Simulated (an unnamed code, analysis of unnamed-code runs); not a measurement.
## Reproducing a measured vacancy formation: monovacancy in Pb

Subject: monovacancy in Pb. Wanted: its vacancy formation, in one set-up (LDA, 64-site cell, LDA lattice, 420 eV, k: 3x3x3 Gamma-centred). The model is a cell of 64 host atoms with 1 Pb taken out. The formation energy is the energy of the cell with the vacancy less that of the same number of atoms in the perfect cell. A local or semilocal functional is the cheapest first rung.

**The experiment.** Vacancy formation energy: 0.58 eV (quoted in “Nonuniversal structure of point defects in face-centered cubic metals”, 2021, Pui-Wai Ma and S. L. Dudarev, quoting earlier work (1991)). The runs below try to reproduce this.

Method: plane-wave PAW DFT, LDA; relaxation of all atoms of a defect supercell, in the unnamed code.

## Step 1: Set-up

The cell holds 63 atoms: 63 Pb. Cell: a = 13.801 Å, b = 13.801 Å, c = 13.801 Å, α = 60.0°, β = 60.0°, γ = 60.0°. It derives from Pb (space group Fm-3m). Nearest the centre at fractional (0.500, 0.500, 0.500): Pb31 at 3.45 Å, Pb54 at 3.45 Å, Pb27 at 3.45 Å, Pb28 at 3.45 Å, Pb40 at 3.45 Å, Pb43 at 3.45 Å, Pb39 at 3.45 Å, Pb45 at 3.45 Å.

The host's primitive cell comes from a first run (plane-wave PAW DFT, LDA; relaxation of the host's cell and atoms): vectors of 3.450, 3.450 and 3.450 Å. That is 29.04 Å³ an atom, 4.2 % under the diffraction cell's volume. The supercell is built on it.

## Step 2: Relaxation, charge 0

Every later number rests on the structure around the defect, so the atoms are relaxed at the host's lattice first.

Input file relax/input.yaml:

```yaml
relax:
  f_tol: 0.02
  max_steps: 80
  escape_saddle: false
crystal:
  lattice:
    - [0.0, 9.75870382, 9.75870382]
    - [9.75870382, 0.0, 9.75870382]
    - [9.75870382, 9.75870382, 0.0]
  atoms:
    - { symbol: Pb, position: [0.0, 0.0, 0.0] }
    - { symbol: Pb, position: [0.0, 0.0, 0.25] }
    - { symbol: Pb, position: [0.0, 0.0, 0.5] }
    - { symbol: Pb, position: [0.0, 0.0, 0.75] }
    - { symbol: Pb, position: [0.0, 0.25, 0.0] }
    - { symbol: Pb, position: [0.0, 0.25, 0.25] }
    - { symbol: Pb, position: [0.0, 0.25, 0.5] }
    - { symbol: Pb, position: [0.0, 0.25, 0.75] }
    - { symbol: Pb, position: [0.0, 0.5, 0.0] }
    - { symbol: Pb, position: [0.0, 0.5, 0.25] }
    - { symbol: Pb, position: [0.0, 0.5, 0.5] }
    - { symbol: Pb, position: [0.0, 0.5, 0.75] }
    - { symbol: Pb, position: [0.0, 0.75, 0.0] }
    - { symbol: Pb, position: [0.0, 0.75, 0.25] }
    - { symbol: Pb, position: [0.0, 0.75, 0.5] }
    - { symbol: Pb, position: [0.0, 0.75, 0.75] }
    - { symbol: Pb, position: [0.25, 0.0, 0.0] }
    - { symbol: Pb, position: [0.25, 0.0, 0.25] }
    - { symbol: Pb, position: [0.25, 0.0, 0.5] }
    - { symbol: Pb, position: [0.25, 0.0, 0.75] }
    - { symbol: Pb, position: [0.25, 0.25, 0.0] }
    - { symbol: Pb, position: [0.25, 0.25, 0.25] }
    - { symbol: Pb, position: [0.25, 0.25, 0.5] }
    - { symbol: Pb, position: [0.25, 0.25, 0.75] }
    - { symbol: Pb, position: [0.25, 0.5, 0.0] }
    - { symbol: Pb, position: [0.25, 0.5, 0.25] }
    - { symbol: Pb, position: [0.25, 0.5, 0.5] }
    - { symbol: Pb, position: [0.25, 0.5, 0.75] }
    - { symbol: Pb, position: [0.25, 0.75, 0.0] }
    - { symbol: Pb, position: [0.25, 0.75, 0.25] }
    - { symbol: Pb, position: [0.25, 0.75, 0.5] }
    - { symbol: Pb, position: [0.25, 0.75, 0.75] }
    - { symbol: Pb, position: [0.5, 0.0, 0.0] }
    - { symbol: Pb, position: [0.5, 0.0, 0.25] }
    - { symbol: Pb, position: [0.5, 0.0, 0.5] }
    - { symbol: Pb, position: [0.5, 0.0, 0.75] }
    - { symbol: Pb, position: [0.5, 0.25, 0.0] }
    - { symbol: Pb, position: [0.5, 0.25, 0.25] }
    - { symbol: Pb, position: [0.5, 0.25, 0.5] }
    - { symbol: Pb, position: [0.5, 0.25, 0.75] }
    - { symbol: Pb, position: [0.5, 0.5, 0.0] }
    - { symbol: Pb, position: [0.5, 0.5, 0.25] }
    - { symbol: Pb, position: [0.5, 0.5, 0.75] }
    - { symbol: Pb, position: [0.5, 0.75, 0.0] }
    - { symbol: Pb, position: [0.5, 0.75, 0.25] }
    - { symbol: Pb, position: [0.5, 0.75, 0.5] }
    - { symbol: Pb, position: [0.5, 0.75, 0.75] }
    - { symbol: Pb, position: [0.75, 0.0, 0.0] }
    - { symbol: Pb, position: [0.75, 0.0, 0.25] }
    - { symbol: Pb, position: [0.75, 0.0, 0.5] }
    - { symbol: Pb, position: [0.75, 0.0, 0.75] }
    - { symbol: Pb, position: [0.75, 0.25, 0.0] }
    - { symbol: Pb, position: [0.75, 0.25, 0.25] }
    - { symbol: Pb, position: [0.75, 0.25, 0.5] }
    - { symbol: Pb, position: [0.75, 0.25, 0.75] }
    - { symbol: Pb, position: [0.75, 0.5, 0.0] }
    - { symbol: Pb, position: [0.75, 0.5, 0.25] }
    - { symbol: Pb, position: [0.75, 0.5, 0.5] }
    - { symbol: Pb, position: [0.75, 0.5, 0.75] }
    - { symbol: Pb, position: [0.75, 0.75, 0.0] }
    - { symbol: Pb, position: [0.75, 0.75, 0.25] }
    - { symbol: Pb, position: [0.75, 0.75, 0.5] }
    - { symbol: Pb, position: [0.75, 0.75, 0.75] }
basis:
  ecutwfc: 420
  xc_grid: 2
hamiltonian:
  xc: lda
kpoints:
  mp_grid: { grid: [3, 3, 3] }
scf:
  occupations: { method: methfessel_paxton, width: 0.1 }
  max_iter: 120
output:
  forces: true
checkpoint:
  write: "../relax.run"
  compress: false
  write_wavefunctions: true
  write_every: 100000
```

On the command line:

```bash
> dft run input.yaml --threads 4 --pin off --max-ram 7536MiB --backend cpu --events-out ev --progress --plain --runs-dir out
```

Numbers of over 12 decimals in the logs are rounded to 6 here.

Log:

```text
[... repeated set-up lines and file paths are left out, and long positions are rounded to six places ...]
Engine: dft, aarch64-unknown-linux-gnu
Pseudopotentials: kind: paw
Pseudopotential: Pb, paw, valence charge 14, recommended cutoff 420 eV (normal), Pb.paw
Functional definition: SPW92
  exchange = slater_x
  correlation = pw_c
Crystal: 63 atoms, lattice volume = 1858.688 Å³
Basis set: ecut = 420 eV, 36085 PW (Γ), exchange–correlation on 192×192×192 points (8 copies of the dense FFT grid, shifted against one another)
Bands: 530, of which v1, the nominal top of the filled ones, is band 441 counted from 1 (440 counted from 0)
Symmetry: 48 space group operations
Space group: Fm-3m (ITA 225), of the structure as read, at distance tolerance 1.2e-4 Å
k-points: 4 of 27
Non-local potential: Pb, projectors of the file, l = 0: 2, l = 1: 2, l = 2: 2, l = 3: 2
PAW form: soft (Blöchl's): semilocal exchange-correlation on the pseudo side does not see the compensation charge
PAW frozen core: Pb, regenerated for the run's functional, and the local potential with it (the file was generated under x = pbe(κ = 0.804, μ = 0.219515), c = pbe(β = 0.066725))
PAW one-centre angular grid: Pb, 590 points (default); XC on 64 Gauss nodes
Initial density: superposition of atomic densities (neutral atoms: chi_scale 0, normalization atom), corrected by the library's trained network
Initial wavefunctions: pseudopotential atomic-orbital guess
Functional: x = slater, c = lda
SCF iter   1: F=—  HF=-730947.054402 eV  |F-HF|=—  |Δ(HF+E_count)|=         —  Δρ=5.34e-3  dr2=3.03e-1  ethr=1.77e-3  ⟨swp⟩=6.8  Hψ=8975  notcnv=0  defer=36
preconditioner: auto → Kerker (q_TF=auto, 2.410 Å⁻¹)  [metal: Δε(μ)=0.040 eV  Ē_g=15.827 eV  σ=0.100 eV  W_gap=0.33  n_scr=458 (ndim 8)  ℏωp=25.6 eV  f_vac=0.006  D(μ)=76.26/eV (n_scr^D=608)]
SCF iter   2: F=—  HF=-730947.021029 eV  |F-HF|=—  |Δ(HF+E_count)|=   3.34e-2  S|Δr|=    0.00e0  Δρ=2.75e-3  dr2=8.39e-2  ethr=3.44e-5  ⟨swp⟩=2.0  Hψ=3952  notcnv=0  defer=40
SCF iter   3: F=—  HF=-730946.994021 eV  |F-HF|=—  |Δ(HF+E_count)|=   2.70e-2  S|Δr|=    0.00e0  Δρ=2.76e-4  dr2=2.71e-3  ethr=9.51e-6  ⟨swp⟩=2.0  Hψ=3058  notcnv=0  defer=40
SCF iter   4: F=—  HF=-730946.993764 eV  |F-HF|=—  |Δ(HF+E_count)|=   2.57e-4  S|Δr|=    0.00e0  Δρ=8.82e-5  dr2=3.13e-4  ethr=3.08e-7  ⟨swp⟩=2.0  Hψ=2354  notcnv=0  defer=40
SCF iter   5: F=—  HF=-730946.993724 eV  |F-HF|=—  |Δ(HF+E_count)|=   3.96e-5  S|Δr|=    0.00e0  Δρ=2.29e-5  dr2=2.54e-5  ethr=3.55e-8  ⟨swp⟩=2.0  Hψ=2086  notcnv=0  defer=40
SCF iter   6: F=-730946.993720 eV  HF=-730946.993723 eV  |F-HF|=3.40e-6  |Δ(HF+E_count)|=   7.44e-7  S|Δr|=    0.00e0  Δρ=7.63e-6  dr2=6.49e-6  ethr=1.13e-9  ⟨swp⟩=4.0  Hψ=6031  notcnv=0
SCF 1 converged in 6 iterations: F = -730946.993720 eV  dr2 = 6.49e-6
  greatest PAW one-centre occupation: 0.979 electrons in one spin orbital (limit 2), on the Pb atom at site 2 (counted from 0), in its partial waves of l = 2
relax step   1: F+E_penalty+E_count = -730946.99372004 eV  Δ(F+E_penalty+E_count) = +0.000e0 eV  max|allowed force component| = 5.689e-2 eV/Å  Δτ_max = 0.0000 Å  (6 SCF iters, dr2 threshold 1.00e-5 eV, accepted)
[... the SCF cycles and remarks between the steps are left out from here to the last step ...]
relax step   2: F+E_penalty+E_count = -730947.01753428 eV  Δ(F+E_penalty+E_count) = -2.381e-2 eV  max|allowed force component| = 3.471e-2 eV/Å  Δτ_max = 0.0284 Å  (8 SCF iters, accepted)
SCF iter   1: F=—  HF=-730947.035088 eV  |F-HF|=—  |Δ(HF+E_count)|=         —  Δρ=5.91e-4  dr2=3.49e-2  ethr=5.38e-5  ⟨swp⟩=5.8  Hψ=4703  notcnv=0  defer=225
SCF iter   2: F=—  HF=-730947.032530 eV  |F-HF|=—  |Δ(HF+E_count)|=   2.56e-3  S|Δr|=    0.00e0  Δρ=3.92e-4  dr2=1.75e-2  ethr=3.96e-6  ⟨swp⟩=1.8  Hψ=2457  notcnv=0  defer=226
SCF iter   3: F=—  HF=-730947.029997 eV  |F-HF|=—  |Δ(HF+E_count)|=   2.53e-3  S|Δr|=    0.00e0  Δρ=8.66e-5  dr2=4.38e-4  ethr=1.98e-6  ⟨swp⟩=2.0  Hψ=2122  notcnv=0  defer=226
SCF iter   4: F=—  HF=-730947.029920 eV  |F-HF|=—  |Δ(HF+E_count)|=   7.64e-5  S|Δr|=    0.00e0  Δρ=4.17e-5  dr2=5.59e-5  ethr=4.96e-8  ⟨swp⟩=2.8  Hψ=3612  notcnv=0  defer=226
SCF iter   5: F=—  HF=-730947.029559 eV  |F-HF|=—  |Δ(HF+E_count)|=   3.61e-4  S|Δr|=    0.00e0  Δρ=1.72e-5  dr2=2.23e-5  ethr=6.34e-9  ⟨swp⟩=2.0  Hψ=2861  notcnv=0  defer=226
SCF iter   6: F=—  HF=-730947.029555 eV  |F-HF|=—  |Δ(HF+E_count)|=   4.74e-6  S|Δr|=    0.00e0  Δρ=7.01e-6  dr2=4.89e-6  ethr=2.53e-9  ⟨swp⟩=2.0  Hψ=2273  notcnv=0  defer=226
SCF iter   7: F=—  HF=-730947.029554 eV  |F-HF|=—  |Δ(HF+E_count)|=   2.90e-7  S|Δr|=    0.00e0  Δρ=3.17e-6  dr2=7.33e-7  ethr=5.54e-10  ⟨swp⟩=2.0  Hψ=2305  notcnv=0  defer=226
SCF iter   8: F=-730947.029554 eV  HF=-730947.029554 eV  |F-HF|=4.31e-9  |Δ(HF+E_count)|=   9.41e-8  S|Δr|=    0.00e0  Δρ=1.11e-6  dr2=5.15e-8  ethr=1.13e-11  ⟨swp⟩=3.2  Hψ=6729  notcnv=0
SCF 3 converged in 8 iterations: F = -730947.029554 eV  dr2 = 5.15e-8
relax step   3: F+E_penalty+E_count = -730947.02955441 eV  Δ(F+E_penalty+E_count) = -1.202e-2 eV  max|allowed force component| = 8.950e-3 eV/Å  Δτ_max = 0.0444 Å  (8 SCF iters, accepted)
NSCF: frozen V_eff on 4 k-points
the band table was solved once a step of the walk had ended and its energy, with any forces and stress, was formed, with the checks that follow a solve (7445 applications of the Hamiltonian). They found nothing against the state; [...]
SCF converged after 8 iterations
Stability not checked: this state was not tested for a lower state beside it, because cold or Methfessel-Paxton smearing, or corrected tetrahedra, fill the levels in a way that the test cannot read (fill_not_monotonic; see scf.lower_state_search)
Free energy (F): -730947.029554 eV
Harris-Foulkes:  -730947.029554 eV  (|F-HF|=4.31e-9)
Internal energy: -730947.005403 eV  (E = F + TS)
E sigma→0 (E₀):  -730947.023516 eV
Entropy (-TS):   -0.024152 eV (-0.383 meV/atom)
Fermi energy:    11.065844 eV
Step filling:    the computed levels leave a gap of 0.0000 eV = 0.0 smearing widths at the electron count; against every level under it full and every level over it empty, smearing changes F+E_penalty+E_count by -3.941 meV and its σ→0 estimate by +2.097 meV
--- Per-component energies (eV) ---
  E_band       = -2245.301000
  E_kinetic    = 18283.890526
  E_local      = -63853.250766  (includes V_loc(G=0)·N_el)
  E_nonlocal   = 22277.859816
  E_hartree    = 25346.780109
  E_xc         = -13836.886212
  E_vxc        = -8451.639818  (∫ρ·V_xc dr)
  E_paw        = -636452.148379  (= ΣΔE_a)
  E_vpaw       = -21195.728826  (= ΣTr[D̂ρ^β])
  E_aug_tail   = 0.002733  (compensation charges beyond the density's cutoff)
  E_ewald      = -82708.357272
  E_core_change = -4.895957  (= ΣΔE_core)
  E_smearing   = -0.024152  (= −TS)
  E_closure    = -0.000000  (closes the sum)
  Σ components = -730947.029554   (vs F -730947.029554, Δ=0.00e0)
--- Forces (eV/Å), atoms counted from 1 ---
  atom   1  Pb     0.00000000    -0.00000000     0.00000000
  atom   2  Pb     0.00069801     0.00069801     0.00000000
  [... 25 atoms left out ...]
  atom  28  Pb     0.00895019    -0.00000000    -0.00895019
  [... 2 atoms left out ...]
  atom  31  Pb     0.00895019    -0.00895019    -0.00000000
  [... 7 atoms left out ...]
  atom  39  Pb    -0.00895019     0.00000000    -0.00895019
  atom  40  Pb     0.00000000     0.00895019    -0.00895019
  [... 2 atoms left out ...]
  atom  43  Pb     0.00895019     0.00895019    -0.00000000
  [... 1 atom left out ...]
  atom  45  Pb     0.00000000    -0.00895019     0.00895019
  atom  46  Pb     0.00895019    -0.00000000     0.00895019
  [... 7 atoms left out ...]
  atom  54  Pb    -0.00895019     0.00895019    -0.00000000
  [... 2 atoms left out ...]
  atom  57  Pb    -0.00895019    -0.00000000     0.00895019
  atom  58  Pb     0.00000000     0.00895019     0.00895019
  [... 5 atoms left out ...]
  max |Σ_I F_I| component: 1.71e-17 eV/Å
--- Band table (eV) ---
  k-point 0: bands = ["-6.1834", "-6.1834", "-6.1834", "-6.0972", [... 522 left out ...] "15.1299", "15.1299", "15.6564", "15.6564"]
  k-point 1: bands = ["-6.1653", "-6.1653", "-6.1653", "-6.1228", [... 522 left out ...] "15.6398", "15.6398", "15.6425", "15.6429"]
  [... further k-points left out ...]
--- Relaxed structure (3 steps of the walk, 3 accepted, 0 SCFs on fresh bases) ---
  F+E_penalty+E_count = -730947.02955441 eV   max|allowed force component| = 8.950e-3 eV/Å
  atoms:
    - { symbol: Pb, position: [0, 0, 0] }
    - { symbol: Pb, position: [0, 0, 0.248810] }
    [... 25 atoms left out ...]
    - { symbol: Pb, position: [0.255273, 0.5, 0.744727] }
    [... 2 atoms left out ...]
    - { symbol: Pb, position: [0.255273, 0.744727, 0.5] }
    [... 7 atoms left out ...]
    - { symbol: Pb, position: [0.5, 0.255273, 0.5] }
    - { symbol: Pb, position: [0.5, 0.255273, 0.744727] }
    [... 2 atoms left out ...]
    - { symbol: Pb, position: [0.5, 0.5, 0.744727] }
    [... 1 atom left out ...]
    - { symbol: Pb, position: [0.5, 0.744727, 0.255273] }
    - { symbol: Pb, position: [0.5, 0.744727, 0.5] }
    [... 7 atoms left out ...]
    - { symbol: Pb, position: [0.744727, 0.255273, 0.5] }
    [... 2 atoms left out ...]
    - { symbol: Pb, position: [0.744727, 0.5, 0.255273] }
    - { symbol: Pb, position: [0.744727, 0.5, 0.5] }
    [... 5 atoms left out ...]
```

The job ended after 5.7 min (4 threads of Arm Neoverse V2, shared host; peak memory 6.7 GiB).

Relaxation path:

```
step  energy less that of the first step (eV)  largest force component (eV/Å)
   1                                   0.0000                          0.0569
   2                                  -0.0238                          0.0347
   3                                  -0.0358                          0.0089
```

Forces are held to the 48 operations that the run works with; a distortion that breaks them can't arise in this run.

The atoms that moved most (Å):

```
atom      dx      dy      dz  length
Pb31  -0.051   0.051   0.000   0.073
Pb28  -0.051   0.000   0.051   0.073
Pb27   0.000   0.051   0.051   0.073
Pb45   0.000   0.051  -0.051   0.073
Pb42   0.051   0.051   0.000   0.073
Pb43  -0.051  -0.051   0.000   0.073
Pb40   0.000  -0.051   0.051   0.073
Pb58   0.000  -0.051  -0.051   0.073
```

The atoms nearest to the centre after the run:

```
atom  distance (Å)
Pb31         3.377
Pb28         3.377
Pb27         3.377
Pb45         3.377
Pb42         3.377
Pb43         3.377
Pb40         3.377
Pb58         3.377
Pb54         3.377
Pb57         3.377
Pb46         3.377
Pb39         3.377
```

This step gave:

| Property | Result |
| --- | --- |
| free energy | -730947.0296 eV |
| smearing term TS | 0.02415 eV |

The relaxation ends 0.6 meV an atom lower, with a largest force component of 0.0089 eV/Å.

## Step 3: Defect-free supercell

The perfect cell is run with the same cutoff and k-points as the defect cell, so that sampling errors largely cancel in the difference.

This step: plane-wave PAW DFT, LDA; single point of the defect-free supercell.

System of this step: The cell holds 64 atoms: 64 Pb. Its edges and angles: a = 13.801 Å, b = 13.801 Å, c = 13.801 Å, α = 60.0°, β = 60.0°, γ = 60.0°.

Input file host/input.yaml:

```yaml
crystal:
  lattice:
    - [0.0, 9.7587038192, 9.7587038192]
    - [9.7587038192, 0.0, 9.7587038192]
    - [9.7587038192, 9.7587038192, 0.0]
  atoms:
    - { symbol: Pb, position: [0.0, 0.0, 0.0] }
    - { symbol: Pb, position: [0.0, 0.0, 0.25] }
    - { symbol: Pb, position: [0.0, 0.0, 0.5] }
    - { symbol: Pb, position: [0.0, 0.0, 0.75] }
    - { symbol: Pb, position: [0.0, 0.25, 0.0] }
    - { symbol: Pb, position: [0.0, 0.25, 0.25] }
    - { symbol: Pb, position: [0.0, 0.25, 0.5] }
    - { symbol: Pb, position: [0.0, 0.25, 0.75] }
[... 50 atom lines left out ...]
    - { symbol: Pb, position: [0.75, 0.5, 0.5] }
    - { symbol: Pb, position: [0.75, 0.5, 0.75] }
    - { symbol: Pb, position: [0.75, 0.75, 0.0] }
    - { symbol: Pb, position: [0.75, 0.75, 0.25] }
    - { symbol: Pb, position: [0.75, 0.75, 0.5] }
    - { symbol: Pb, position: [0.75, 0.75, 0.75] }
basis:
  ecutwfc: 420
  xc_grid: 2
hamiltonian:
  xc: lda
kpoints:
  mp_grid: { grid: [3, 3, 3] }
scf:
  occupations: { method: methfessel_paxton, width: 0.1 }
  max_iter: 120
output:
  forces: true
```

Log:

```text
[...]
Crystal: 64 atoms, lattice volume = 1858.688 Å³
Basis set: ecut = 420 eV, 36085 PW (Γ), exchange–correlation on 192×192×192 points (8 copies of the dense FFT grid, shifted against one another)
Bands: 512, of which v1, the nominal top of the filled ones, is band 448 counted from 1 (447 counted from 0)
Symmetry: 3072 space group operations
[...]
k-points: 4 of 27
[...]
SCF iter   1: F=—  HF=-742549.690144 eV  |F-HF|=—  |Δ(HF+E_count)|=         —  Δρ=5.43e-3  dr2=2.95e-1  ethr=1.77e-3  ⟨swp⟩=7.0  Hψ=8805  notcnv=0
[...]
SCF iter   6: F=-742549.625658 eV  HF=-742549.625658 eV  |F-HF|=4.97e-8  |Δ(HF+E_count)|=   7.45e-7  S|Δr|=    0.00e0  Δρ=4.27e-6  dr2=2.78e-7  ethr=1.12e-10  ⟨swp⟩=4.2  Hψ=6153  notcnv=0
SCF 1 converged in 6 iterations: F = -742549.625658 eV  dr2 = 2.78e-7
[...]
SCF converged after 6 iterations
[...]
Free energy (F): -742549.625658 eV
[...]
Internal energy: -742549.527147 eV  (E = F + TS)
E sigma→0 (E₀):  -742549.601030 eV
Entropy (-TS):   -0.098511 eV (-1.539 meV/atom)
Fermi energy:    11.287254 eV
[...]
```

Run time: 81 s. Hardware: 4 threads; peak memory 5.5 GiB; 5 min of CPU time.

Numbers from this step:

- free energy: -742549.6257 eV
- smearing term TS: 0.09851 eV

## Step 4: Results

| Item | Value |
| --- | --- |
| energy gained by relaxing the atoms | 0.04 eV |
| vacancy formation energy at fixed volume, 0 K | 0.24 eV |
| time of the whole chain | 7.1 min on 4 threads |

Vacancy formation energy: computed 0.24 eV, measured 0.58 eV; 0.34 eV below the measurement. The calculation is for 0 K; measured enthalpies come from near the melting point and hold vibrational and anharmonic parts. Semilocal functionals misjudge the energy of a vacancy's internal surface; LDA and PBEsol usually give larger values than PBE.

[Logs are printed without paths, hosts, clocks, repeated set-up lines and the standing remarks that a program may print on its own settings, such as how far it seeks lower states.]

[Hosts, paths, dates, database ids (printed as entryN), source tags and the programs' standing remarks are cut or masked in the printed files.]

[For some hosts the program warned that the k-mesh of the response run may be too coarse for force constants and the static dielectric constant; such warnings are not shown here.]
